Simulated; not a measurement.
# The AlP/InP superlattice along [001]: levels across the interface, part 2 of 2

Wanted: how the levels line up in the AlP/InP superlattice along [001]. Spin–orbit coupling is left out of the bands throughout.

DFT, LDA, plane-wave PAW, scalar-relativistic; PAW set soft_1.

So far: The structure; Relaxation; Bands by layer.

**3. Bands by layer (continued)**

Sums over each group's atoms; left-over states aren't shared out by site. Site centres, by row:

```csv
group,element,shell,occupied states,centre of occupied part (eV),centre up to the window's top (eV)
AlP middle,P,3s,1.357,-9.301,-7.041
AlP middle,P,3p,3.983,-2.842,-2.23
AlP middle,Al,3s,0.8648,-6.203,-2.784
AlP middle,Al,3p,1.738,-4.901,-1.944
InP middle,P,3s,1.394,-9.179,-6.789
InP middle,P,3p,3.832,-2.795,-1.958
InP middle,In,5s,1.049,-6.211,-2.99
InP middle,In,5p,1.701,-4.583,-2.105
InP middle,In,4d,9.975,-13.88,-13.87
other atoms,Al,3s,2.587,-6.236,-2.881
other atoms,Al,3p,5.21,-4.929,-1.989
other atoms,P,3s,8.248,-9.245,-6.958
other atoms,P,3p,23.45,-2.823,-2.086
other atoms,In,5s,3.149,-6.2,-2.948
other atoms,In,5p,5.108,-4.568,-2.048
other atoms,In,4d,29.93,-13.89,-13.87
```

Broadened DOS, unweighted empty DOS against E, zero at the valence-band maximum; read off at these points:

| E (eV) | broadened DOS, unweighted empty DOS (states/eV/cell) |
| --- | --- |
| -0.94 | 0 |
| -0.74 | 0 |
| -0.54 | 0 |
| -0.34 | 0 |
| -0.14 | 0 |
| -0.04 | 0 |
| 0.06 | 0 |
| 0.36 | 0.00117 |
| 0.56 | 0.0107 |
| 0.76 | 0.0546 |
| 0.96 | 0.168 |
| 1.16 | 0.373 |
| 1.36 | 0.760 |
| 1.56 | 1.55 |
| 1.76 | 2.89 |
| 1.96 | 4.68 |
| 2.16 | 6.76 |
| 2.46 | 10.0 |
| 2.66 | 11.6 |
| 2.76 | 12.0 |
| 2.86 | 12.0 |
| 3.06 | 11.3 |
| 3.26 | 10.3 |
| 3.46 | 9.03 |

Recipe: projected DOS times atomic cross section and asymmetry factor (linear light, 10° from the polarisation), occupied states only, Fermi edge at 300 K, a Lorentzian width of 0.1 eV growing by 0.03 eV per eV of binding energy, and a resolution of 0.2 eV. Curves are cut 10 eV under the photon energy, above any shell that the free atom's threshold puts out of reach, or at the lower edge of the window: 11.2 eV at 21.2 eV, 16.1 eV at 40.8 eV, 16.1 eV at 1486.7 eV, 16.1 eV at 2150 eV and 16.1 eV at 5414.7 eV. Matrix elements of the solid and inelastic losses aren't modelled, nor non-dipole terms, which matter above 3 keV.

Share of each shell in the spectrum's area (%), by photon energy:

| shell | 21.2 eV | 40.8 eV | 1486.7 eV | 2150 eV | 5414.7 eV |
| --- | --- | --- | --- | --- | --- |
| Al 3s | 3.5 | 1.1 | 1.1 | 1.3 | 2.1 |
| P 3s | 5.2 | 5.0 | 7.3 | 8.9 | 16.1 |
| P 3p | 74.2 | 4.9 | 3.1 | 2.5 | 1.5 |
| In 5s | 0.0 | 0.3 | 1.9 | 2.7 | 8.5 |
| In 5p | 16.2 | 0.5 | 1.3 | 1.8 | 3.7 |
| In 4d | 0.0 | 87.2 | 85.2 | 82.8 | 68.0 |

Regions along c: AlP middle from 2.5 to 6.4 Å, InP middle from 13.2 to 17.3 Å.

States with weight above 0.08 nearest the zero at M of the zone, within the window kept, -5.9 to 4.4 eV (levels that the program groups as degenerate share a row):

```
E (eV)  weight, total  weight, AlP middle  weight, InP middle
 -2.67           1.00                0.20                0.60
 -2.21           1.00                0.18                0.11
 -2.20           1.00                0.29                0.14
 -2.20           2.00                0.52                0.20
  1.53           1.00                0.18                0.10
  1.53           1.00                0.26                0.19
  2.24           2.00                0.26                0.44
  2.66           1.00                0.07                0.08
  2.67           1.00                0.29                0.41
  2.68           1.00                0.16                0.23
```

States with weight above 0.08 nearest the zero at Γ of the zone, within the window kept, -5.9 to 4.4 eV (levels that the program groups as degenerate share a row):

| E (eV) | weight, total | weight, AlP middle | weight, InP middle |
| --- | --- | --- | --- |
| -1.53 | 2.00 | 0.32 | 0.26 |
| -1.46 | 1.00 | 0.10 | 0.15 |
| -1.36 | 1.00 | 0.32 | 0.17 |
| -0.82 | 2.00 | 0.67 | 0.24 |
| -0.60 | 2.00 | 0.14 | 0.35 |
| -0.02 | 1.00 | 0.15 | 0.21 |
| 0.00 | 2.00 | 0.10 | 0.64 |
| 0.96 | 1.00 | 0.39 | 0.02 |
| 1.25 | 1.00 | 0.53 | 0.01 |
| 1.39 | 1.00 | 0.13 | 0.25 |

The largest force component on a free atom is 0.001 eV/Å, so the atoms are at rest for these settings too.

**4. An end member: AlP**

System of this step: AlP. The structure is tetragonal, space group I-4m2 (No. 119). Conventional cell: a = 4.072 Å, b = 4.072 Å, c = 5.113 Å, α = 90.00°, β = 90.00°, γ = 90.00°. Nearest to Al lie 4 P at 2.40 Å. P has 4 Al at 2.40 Å nearest. Farther neighbours are not listed.

The pure end member fixes one end of the scale.

Contents of input.yaml:

```yaml
crystal:
  lattice:
    - [4.0718743995, 0.0, 0.0]
    - [0.0, 4.0718743995, 0.0]
    - [0.0, 0.0, 5.11275]
  atoms:
    - { symbol: Al, position: [0.0, 0.0, 0.0] }
    - { symbol: P, position: [0.5, 0.0, 0.25] }
    - { symbol: Al, position: [0.5, 0.5, 0.5] }
    - { symbol: P, position: [0.0, 0.5, 0.75] }
kpoints:
  mp_grid: { grid: [8, 8, 6] }
scf:
  occupations: { method: fermi_dirac, width: 0.02 }
  n_extra_bands: 8
hamiltonian:
  xc: lda
  pseudopotentials: { kind: paw, paw: { folder: soft_1 }, xc_functional: pbe }
output:
  forces: true
  stress: true
  write_potential: true
  volumetric_format: []
  dos:
    projected: true
    de: 0.05
    e_range: [-30, 12]
    nscf_kmesh: { grid: [12, 12, 10] }
```

On the command line:

```bash
$ dft run input.yaml --threads 4 --pin off --max-ram 11264MiB --backend cpu --events-out ev --progress --plain --runs-dir out
```

The job ended after 3.9 s (4 threads of Intel Xeon Platinum 8488C (Sapphire Rapids), shared host; peak memory 0.5 GiB; 15 s of CPU time).

This step gave:

```yaml
free_energy: -2479.8763 eV
fermi_energy: 5.245 eV
symmetry_operations: 16
pressure: -4.882 GPa
gap_on_the_k_mesh: 0.8843 eV
share_of_occupied_states_in_no_projected_shell: 0.007 of the occupied states in the window
```

The DOS has structure finer than the step of the table below, so its rows give means over 0.5 eV, whole bins alone (the curve runs from -13.0 to 5.37 eV). Peaks (eV: height): total -9.53: 3.93, -5.33: 4.30, -2.03: 3.70, 4.07: 5.28; P 3p -5.33: 2.36, -1.93: 2.56, 3.17: 0.647, 4.07: 0.907; Al 3p -9.53: 1.17, 3.17: 1.20, 4.07: 2.33, 5.27: 1.53; P 3s -9.53: 2.58, 2.97: 0.415; Al 3s -9.93: 0.360, -5.33: 1.42, 3.17: 0.750, 4.07: 0.509.

Table of DOS by E, zero at the valence-band maximum; means over each step; values in states/eV/cell:

```
E (eV)    total     P 3p    Al 3p     P 3s    Al 3s
 -12.0        0        0        0        0        0
 -11.5    0.233  0.00367   0.0255    0.120   0.0833
 -11.0    0.798   0.0228    0.164    0.404    0.205
 -10.5     1.36   0.0427    0.344    0.728    0.241
 -10.0     2.70   0.0607    0.715     1.61    0.304
  -9.5     2.75   0.0289    0.789     1.80    0.118
  -9.0    0.159   6.6e-4   0.0405    0.115  0.00184
  -8.5        0        0        0        0        0
  -8.0        0        0        0        0        0
  -7.5        0        0        0        0        0
  -7.0        0        0        0        0        0
  -6.5        0        0        0        0        0
  -6.0  0.00720  0.00436   4.9e-5   3.6e-5  0.00272
  -5.5     2.06     1.14    0.210   0.0399    0.657
  -5.0     2.94     1.61    0.290    0.128    0.900
  -4.5     1.13    0.626    0.121    0.110    0.265
  -4.0    0.698    0.398   0.0823   0.0824    0.130
  -3.5     1.80     1.10    0.501   0.0707    0.115
  -3.0     2.41     1.52    0.666   0.0687    0.141
  -2.5     2.84     1.85    0.787   0.0567    0.125
  -2.0     3.42     2.36    0.885   0.0476   0.0963
  -1.5     3.21     2.36    0.733   0.0288   0.0568
  -1.0     2.43     1.90    0.450   0.0188   0.0303
  -0.5     1.01    0.843    0.134  0.00649  0.00753
   0.0   0.0509   0.0455  0.00370   3.5e-4   2.8e-4
   0.5        0        0        0        0        0
   1.0   0.0603  0.00343   0.0360  0.00906  0.00590
   1.5    0.323   0.0358    0.158   0.0397   0.0491
   2.0    0.898    0.111    0.394    0.122    0.144
   2.5     2.26    0.325    0.864    0.300    0.459
   3.0     3.33    0.572     1.15    0.388    0.709
   3.5     1.91    0.396    0.551    0.172    0.400
   4.0     3.60    0.651     1.48    0.215    0.413
   4.5     2.88    0.514     1.31    0.130    0.264
   5.0     2.80    0.477     1.24    0.124    0.209
```

This run's widths, added to any smearing of the DOS itself: Gaussian 0.6 eV, Lorentzian 0.2 eV plus 0.03 an eV of depth. Table of intensity by binding energy, zero at the valence-band maximum; values in % of the maximum within 13 eV:

```
binding energy (eV)  21.2 eV  150 eV  1486.7 eV  8047.8 eV
               -1.0     1.84    1.90       1.02      0.453
               -0.5     3.26    3.29       1.68      0.665
                0.0     10.8    10.6       5.02       1.63
                0.5     40.1    39.3       18.0       5.32
                1.0     77.3    76.1       34.8       10.4
                1.5     97.1    96.5       44.6       13.9
                2.0     98.1    98.6       46.9       16.0
                2.5     83.9    85.4       42.5       16.2
                3.0     69.0    71.2       37.2       15.7
                3.5     49.9    52.3       29.6       14.2
                4.0     32.1    34.9       23.9       14.4
                4.5     40.0    43.7       32.7       21.0
                5.0     62.7    67.1       50.0       31.5
                5.5     47.2    50.0       36.7       22.8
                6.0     13.4    14.5       10.9       6.93
                6.5     4.30    5.07       4.27       3.07
                7.0     2.48    3.38       3.35       2.71
                7.5     1.91    3.16       3.72       3.31
                8.0     1.87    3.95       5.36       5.07
                8.5     2.66    7.21       10.9       10.7
                9.0     6.82    22.0       35.0       35.1
                9.5     16.6    54.3       87.0       87.2
               10.0     19.0    59.0       94.0       93.8
               10.5     13.4    39.1       61.8       61.3
               11.0     7.56    23.1       36.5       36.1
               11.5        -    11.2       17.8       17.5
               12.0        -    4.43       6.93       6.81
               12.5        -    2.25       3.42       3.33
               13.0        -    1.46       2.15       2.09
```

From the valence-band maximum. Table of planar mean, electrostatic potential by z:

```csv
z (Å),"planar mean, electrostatic potential (eV)"
0.00,-0.112
0.28,-0.820
0.43,-1.42
0.71,-2.89
0.99,-3.88
1.14,-4.17
1.42,-4.17
1.70,-3.47
1.85,-2.89
2.13,-1.42
2.41,-0.324
2.56,-0.112
2.84,-0.820
3.12,-2.13
3.27,-2.89
3.55,-3.88
3.83,-4.27
3.98,-4.17
4.26,-3.47
4.54,-2.13
4.69,-1.42
4.97,-0.324
```

Recipe: projected DOS times atomic cross section and asymmetry factor (unpolarised light, 45° from the beam), occupied states only, Fermi edge at 300 K, a Lorentzian width of 0.2 eV growing by 0.03 eV per eV of binding energy, and a resolution of 0.6 eV. Curves are cut 10 eV under the photon energy, above any shell that the free atom's threshold puts out of reach, or at the lower edge of the window: 11.2 eV at 21.2 eV, 13.1 eV at 150 eV, 13.1 eV at 1486.7 eV and 13.1 eV at 8047.8 eV. Matrix elements of the solid and inelastic losses aren't modelled, nor non-dipole terms, which matter above 3 keV.

How the area divides among the shells (%):

```
shell  21.2 eV  150 eV  1486.7 eV  8047.8 eV
Al 3s      6.2     6.9       14.2       17.9
Al 3p      8.0     9.6        3.8        1.1
 P 3s      4.8    20.7       47.6       69.3
 P 3p     81.0    62.7       34.4       11.7
```

Cross sections used, in Mb an electron:

```
shell  21.2 eV  150 eV  1486.7 eV  8047.8 eV
Al 3s     0.15   0.028     3.5e-4     4.3e-6
Al 3p    0.070   0.018     4.0e-5     1.0e-7
 P 3s    0.075   0.054     7.5e-4     1.1e-5
 P 3p     0.40   0.052     1.6e-4     4.8e-7
```

**5. An end member: InP**

System of this step: InP. It takes space group I-4m2 (No. 119, tetragonal). Conventional cell: a = 4.072 Å, b = 4.072 Å, c = 5.974 Å, α = 90.00°, β = 90.00°, γ = 90.00°. Nearest to In lie 4 P at 2.52 Å. Nearest to P lie 4 In at 2.52 Å. Farther neighbours are not listed.

input.yaml, the sections that differ from step 4:

```yaml
crystal:
  lattice:
    - [4.0718743995, 0.0, 0.0]
    - [0.0, 4.0718743995, 0.0]
    - [0.0, 0.0, 5.97375]
  atoms:
    - { symbol: In, position: [0.0, 0.0, 0.0] }
    - { symbol: P, position: [0.5, 0.0, 0.25] }
    - { symbol: In, position: [0.5, 0.5, 0.5] }
    - { symbol: P, position: [0.0, 0.5, 0.75] }
output:
  forces: true
  stress: true
  write_potential: true
  volumetric_format: []
  dos:
    projected: true
    de: 0.05
    e_range: [-30, 12]
    nscf_kmesh: { grid: [12, 12, 8] }
# kpoints, scf, hamiltonian: as in step 4
```

Run time: 6.1 s. Hardware: 4 threads; peak memory 0.54 GiB.

Numbers from this step:

| Property | Result |
| --- | --- |
| free energy | -12367.1945 eV |
| Fermi energy | 7.303 eV |
| pressure | -0.1307 GPa |
| gap on the k-mesh | 0.4988 eV |
| share of occupied states in no projected shell | 0.0025 of the occupied states in the window |

Simulated valence spectra by photon energy, shown to 13 eV, since a deeper line would dwarf them at some energies; the 100 % can be that line's tail at the edge; this run's widths, added to any smearing of the DOS itself: Gaussian 0.35 eV, Lorentzian 0.05 eV plus 0.03 an eV of depth. Table of intensity by binding energy, zero at the valence-band maximum; values in % of the maximum within 13 eV:

```
binding energy (eV)  21.2 eV  40.8 eV  60 eV  1486.7 eV  8047.8 eV
               -1.0    0.641    0.794  0.775      0.844      0.531
               -0.5     1.03    0.927  0.902      0.985      0.646
                0.0     5.09     1.96   1.92       1.94       1.21
                0.5     30.0     7.85   7.65       7.59       5.10
                1.0     70.2     16.5   15.7       16.7       13.3
                1.5     92.7     20.8   19.4       22.3       20.6
                2.0     99.9     21.9   20.0       25.1       26.7
                2.5     91.3     19.7   17.7       23.9       28.1
                3.0     73.7     16.5   14.5       21.4       28.0
                3.5     39.0     10.1   8.80       13.8       19.5
                4.0     13.9     6.26   5.45       9.67       16.9
                4.5     15.8     7.49   6.49       12.4       24.1
                5.0     23.2     10.0   8.67       18.0       39.1
                5.5     44.9     16.1   14.2       32.9       83.1
                6.0     26.4     10.2   9.17       20.5       52.3
                6.5     3.43     3.69   3.49       5.04       7.37
                7.0     1.57     3.57   3.40       4.25       4.04
                7.5     1.22     4.06   3.85       4.70       3.78
                8.0     1.36     5.00   4.66       5.87       4.67
                8.5     2.36     7.08   6.33       8.81       7.90
                9.0     10.1     17.9   14.3       25.8       29.4
                9.5     28.1     41.8   31.6       64.5       82.2
               10.0     23.6     37.1   28.6       57.5       76.9
               10.5     14.2     27.0   22.0       40.2       52.2
               11.0     7.64     23.6   20.6       32.3       37.5
               11.5        -     24.3   22.8       28.8       24.4
               12.0        -     31.3   30.9       32.5       15.9
               12.5        -     50.9   50.8       51.3       20.4
```

From the valence-band maximum. Table of planar mean, electrostatic potential by z:

| z (Å) | planar mean, electrostatic potential (eV) |
| --- | --- |
| 0.00 | -4.60 |
| 0.15 | -4.47 |
| 0.30 | -4.10 |
| 0.45 | -3.54 |
| 0.60 | -2.89 |
| 0.75 | -2.43 |
| 0.90 | -2.45 |
| 1.05 | -2.91 |
| 1.19 | -3.49 |
| 1.34 | -3.87 |
| 1.64 | -3.87 |
| 1.79 | -3.49 |
| 1.94 | -2.91 |
| 2.09 | -2.45 |
| 2.24 | -2.43 |
| 2.39 | -2.89 |
| 2.54 | -3.54 |
| 2.69 | -4.10 |
| 2.84 | -4.47 |
| 2.99 | -4.60 |
| 3.14 | -4.47 |
| 3.29 | -4.10 |
| 3.43 | -3.54 |
| 3.58 | -2.89 |
| 3.73 | -2.43 |
| 3.88 | -2.45 |
| 4.03 | -2.91 |
| 4.18 | -3.49 |
| 4.48 | -4.00 |
| 4.63 | -3.87 |
| 4.78 | -3.49 |
| 4.93 | -2.91 |
| 5.08 | -2.45 |
| 5.23 | -2.43 |
| 5.38 | -2.89 |
| 5.53 | -3.54 |
| 5.68 | -4.10 |
| 5.82 | -4.47 |

Recipe: projected DOS times atomic cross section and asymmetry factor (linear light, 30° from the polarisation), occupied states only, Fermi edge at 300 K, a Lorentzian width of 0.05 eV growing by 0.03 eV per eV of binding energy, and a resolution of 0.35 eV. Curves are cut 10 eV under the photon energy, above any shell that the free atom's threshold puts out of reach, or at the lower edge of the window: 11.2 eV at 21.2 eV, 16 eV at 40.8 eV, 16 eV at 60 eV, 16 eV at 1486.7 eV and 16 eV at 8047.8 eV. Matrix elements of the solid and inelastic losses aren't modelled, nor non-dipole terms, which matter above 3 keV.

How the area divides among the shells (%):

```
shell  21.2 eV  40.8 eV  60 eV  1486.7 eV  8047.8 eV
In 5s      0.1      0.3    0.2        1.9       15.3
In 5p     29.1      0.5    0.1        1.4        5.2
In 4d      0.0     94.7   96.0       91.2       67.5
 P 3s      4.6      2.2    1.2        3.8       11.3
 P 3p     66.1      2.3    2.5        1.6        0.8
```

**6. Results**

In words: No offset is given: the bulk runs kept a spacing along [001] that differs by 1.3 % from that of the relaxed layers, so they aren't the layers' strain state. A full set of core levels wasn't obtained in this session. At 21.2 eV the valence spectrum has its highest listed peaks within 10.8 eV at 1.4 eV (P 3p), 1.9 eV (P 3p) and 5.4 eV (P 3p). At 1486.7 eV the valence spectrum has its highest listed peaks within 13 eV at 2.0 eV (P 3p), 5.5 eV (mixed, In 5s leading) and 9.7 eV (P 3s), and the deeper In 4d line at 14.0 eV is higher still (without the spin–orbit splitting that a measurement shows). The shell named is the one with most of the intensity, cross sections included, not always the one with most states there. In the main run, from 1486.7 eV towards hard X-rays the P 3s share grows by 9 points, as its cross section falls more slowly with photon energy than those of the shells it gains on. Semilocal functionals put filled localised shells such as In 4d too near the top of the filled states. Spin–orbit coupling is left out, which matters for the heavy atoms here.

[Logs are printed without paths, hosts, clocks, repeated set-up lines and the standing remarks that a program may print on its own settings, such as how far it seeks lower states.]

[Hosts, paths, dates, database ids (printed as entryN), source tags and the programs' standing remarks are cut or masked in the printed files.]

[Maps of the electrostatic potential energy from the program leave out the sawtooth potential of an applied field or a dipole correction, so their vacuum need not be flat; work functions include it.]
